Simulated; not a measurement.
**MnH2SO5 (Szmikite): exchange against the Hubbard U, a fit and a prediction**

How does one exchange coupling of MnH2SO5 (Szmikite) follow the Hubbard U? One row of the series is withheld as a test of the fit.

Main program and level: unnamed code; PBEsol with U = 4 eV on Mn d; plane-wave spin-polarised DFT, collinear, default PAW files, exchange couplings from one run's states.

In doubt: warnings of the run leave room for a lower electronic state (in some of the runs), so energies may not be the lowest and differences between runs may mislead.

### Step 1. Set-up

It takes space group C2/c (No. 15, monoclinic). The conventional cell has a = 7.116 Å, b = 7.667 Å, c = 7.762 Å, α = 90.00°, β = 115.85°, γ = 90.00°. Nearest to Mn lie 6 O at 2.12 to 2.28 Å. H has 1 O at 0.89 Å nearest. S has 4 O at 1.46 to 1.48 Å nearest. Nearest to O lie 1 S at 1.46 Å and 1 Mn at 2.12 Å. Nearest to O lie 1 S at 1.48 Å and 1 H at 2.02 Å and 1 Mn at 2.14 Å. Nearest to O lie 2 H at 0.89 Å and 2 Mn at 2.28 Å. Farther neighbours and most contacts between anions are not listed.

### Step 2. The reference run

The input, input.yaml:

```yaml
crystal:
  lattice:
    - [3.558, -3.8335, 0.0]
    - [3.558, 3.8335, 0.0]
    - [-3.3843665929, 0.0, 6.9857935924]
  atoms:
    - { symbol: Mn, position: [0.0, 0.5, 0.0], spin: 4.2 }
    - { symbol: Mn, position: [0.5, 0.0, 0.5], spin: -4.2 }
    - { symbol: H, position: [0.051, 0.085, 0.721] }
    - { symbol: H, position: [0.915, 0.949, 0.779] }
    - { symbol: H, position: [0.949, 0.915, 0.279] }
    - { symbol: H, position: [0.085, 0.051, 0.221] }
    - { symbol: S, position: [0.39983, 0.60017, 0.75] }
    - { symbol: S, position: [0.60017, 0.39983, 0.25] }
    - { symbol: O, position: [0.3151, 0.7355, 0.6074] }
    - { symbol: O, position: [0.2645, 0.6849, 0.8926] }
    - { symbol: O, position: [0.6849, 0.2645, 0.3926] }
    - { symbol: O, position: [0.7355, 0.3151, 0.1074] }
    - { symbol: O, position: [0.6985, 0.6755, 0.8426] }
    - { symbol: O, position: [0.3245, 0.3015, 0.6574] }
    - { symbol: O, position: [0.3015, 0.3245, 0.1574] }
    - { symbol: O, position: [0.6755, 0.6985, 0.3426] }
    - { symbol: O, position: [0.8985, 0.1015, 0.75] }
    - { symbol: O, position: [0.1015, 0.8985, 0.25] }
magnetization:
  spin_polarized: true
kpoints:
  mp_grid: { grid: [6, 6, 6] }
  band_path:
    path:
      - [0.0, 0.0, 0.0]
      - [0.5, 0.0, 0.0]
      - [0.5, 0.5, 0.0]
      - [0.0, 0.0, 0.0]
      - [0.0, 0.0, 0.5]
      - [0.5, 0.5, 0.5]
      - [0.0, 0.5, 0.0]
    npoints: 11
hamiltonian:
  xc: pbesol
  hubbard:
    sites: [{ species: Mn, l: d, u_eff: 4.0, starting_ns: occupation_matrices }]
    projectors: ortho-atomic
scf:
  occupations: { method: fermi_dirac, width: 0.1 }
  lower_state_search: "off"
output:
  write_bands: true
  eigenstates:
    nscf_kmesh: { grid: [6, 6, 6] }
    top_band: c106
    exchange_couplings: { magnetic: [{ species: Mn }] }
checkpoint:
  read: ground.run
```

Started as:

```bash
dft run input.yaml --threads 32 --pin off --max-ram 92160MiB --backend cuda --events-out ev --progress --plain --runs-dir out --max-vram 78GiB
```

Numbers of over 12 decimals in the logs are rounded to 6 here.

Output:

```text
[...]
k-point 0 ↑: bands = [... 49 lower, 3.4237, 3.4847, 3.6166, 4.4051, 8.7077, 9.4695, 9.5764, 9.6067, ... 5 higher]
  k-point 1 ↑: bands = [... 49 lower, 3.4306, 3.5228, 3.6368, 4.4021, 8.8646, 9.4728, 9.5787, 9.6037, ... 5 higher]
  k-point 2 ↑: bands = [... 49 lower, 3.4541, 3.5597, 3.6778, 4.3959, 9.2829, 9.4812, 9.5855, 9.5989, ... 5 higher]
  k-point 111 ↓: bands = [... 49 lower, 3.1344, 3.5038, 3.6934, 4.0451, 9.5706, 9.5939, 9.7574, 10.1090, ... 4 higher]
Occupation matrices written to <dir>
[key lines of the parts left out:]
SCF converged after 13 iterations
Free energy (F): -15174.177367 eV
Fermi energy:    6.722685 eV
```

It took 31 s on 1 × NVIDIA GB200 with 32 threads of Arm Neoverse V2, shared host; peak memory 5.9 GiB; 5.7 min of CPU time.

The state is antiferromagnetic, the couplings are taken by the formula for constrained moments, and E = −Σ J_ij e_i·e_j over ordered pairs of unit vectors. The series follows the Mn–Mn pairs at 3.96 Å that are the strongest in this run. The other runs read the same saved state with another U_eff and converge it again.

### Step 3. The series

| U (eV) | J (meV) | mean-field temperature (K) | largest moment (μB) | cheapest rotation on the mesh | gap |
| --- | --- | --- | --- | --- | --- |
| 0 | -2.453 | 63.2 | 4.13 | negative | open |
| 2.4 | ? | ? | ? | ? | ? |
| 4 | -0.9567 | 24.0 | 4.21 | negative | open |
| 5.6 | -0.7014 | 17.3 | 4.24 | negative | open |

The cheapest rotation is the lowest energy of a small turn of the moments; a negative one marks a state that is not the lowest by its couplings. Wanted: J at U = 2.4 eV.

### Step 4. The fit

As a first guess: antiferromagnetic exchange by virtual hops, direct or through an anion, goes as t²/(U + Δ) in its simplest form, with a hopping t and an offset Δ that U does not change. Then 1/|J| is a straight line in U: 1/|J| = a + b U.

| x = U | y = 1/\|J\| | x − x̄ | y − ȳ | fit |
| --- | --- | --- | --- | --- |
| 0 | 0.4077 | -3.20 | -0.552 | 0.3916 |
| 4 | 1.045 | 0.800 | 0.0857 | 1.102 |
| 5.6 | 1.426 | 2.4 | 0.466 | 1.386 |

With x̄ = 3.200 and ȳ = 0.9595, least squares gives b = Σ(x − x̄)(y − ȳ)/Σ(x − x̄)² = 0.1775 and a = ȳ − b x̄ = 0.3916. At x = 2.4 the line gives y = 0.8176, so J = -1.22 meV.

### Step 5. What came out

```
J predicted by the fit                     : -1.22 meV
J of the withheld run                      : -1.34 meV
mean-field temperature of the withheld run : 34.0 K
largest moment of the withheld run         : 4.19 μB
its cheapest rotation and gap              : negative, open
```

**Reading.** The fit predicts -1.22 meV, and the withheld run gave -1.34 meV: a miss of 9.0 %. The line holds the rows used within 6 % of J. No offset Δ is read from this fit. In 4 of the 4 runs the program gave no Tyablikov temperature (state not lowest). In every row the state is not the lowest by its own couplings, so another order may lie lower. Where the cheapest rotation is negative the state is not the lowest by its own couplings, or nearly so, and the mean-field temperature can be that of another order; the fit is made on J alone.

**Limits.** Temperatures are mean-field values for classical spins, which lie above the model's own transition. Against total energies, these couplings put the other orders at 0.014 meV («antiferro q=(0,1/2,1/2) +−+−», self-consistent 0.027), 1.5 meV («antiferro q=(0,1/2,0) +−+−», self-consistent 1.2), 2.5 meV («antiferro q=(1/2,1/2,0) +−−+», self-consistent 2.0) and 5.2 meV («ferro ++», self-consistent 4.6) a magnetic atom above «antiferro +−» (free energies at a smearing of 0.1 eV; pairs out to 11.3 Å, the last 1 Å of which moves the sums by up to 6.2e-4 meV; q in fractions of the reciprocal vectors of the smallest cell). The cell is a database entry; whether it is the phase that this substance takes at low temperature was not checked, so the results belong to this structure alone. The program's own search for lower states was off in the run that this rests on.

[Logs and program files are shortened in this print: banners, set-up blocks, solver, clock and traceback lines can be left out without a mark of their own.]

[Logs are printed without paths, hosts, clocks, repeated set-up lines and the standing remarks that a program may print on its own settings, such as how far it seeks lower states.]

[Hosts, paths, dates, database ids (printed as entryN), source tags and the programs' standing remarks are cut or masked in the printed files.]

[Where a cell is said to come from a database of computed structures, the database is the Materials Project.]
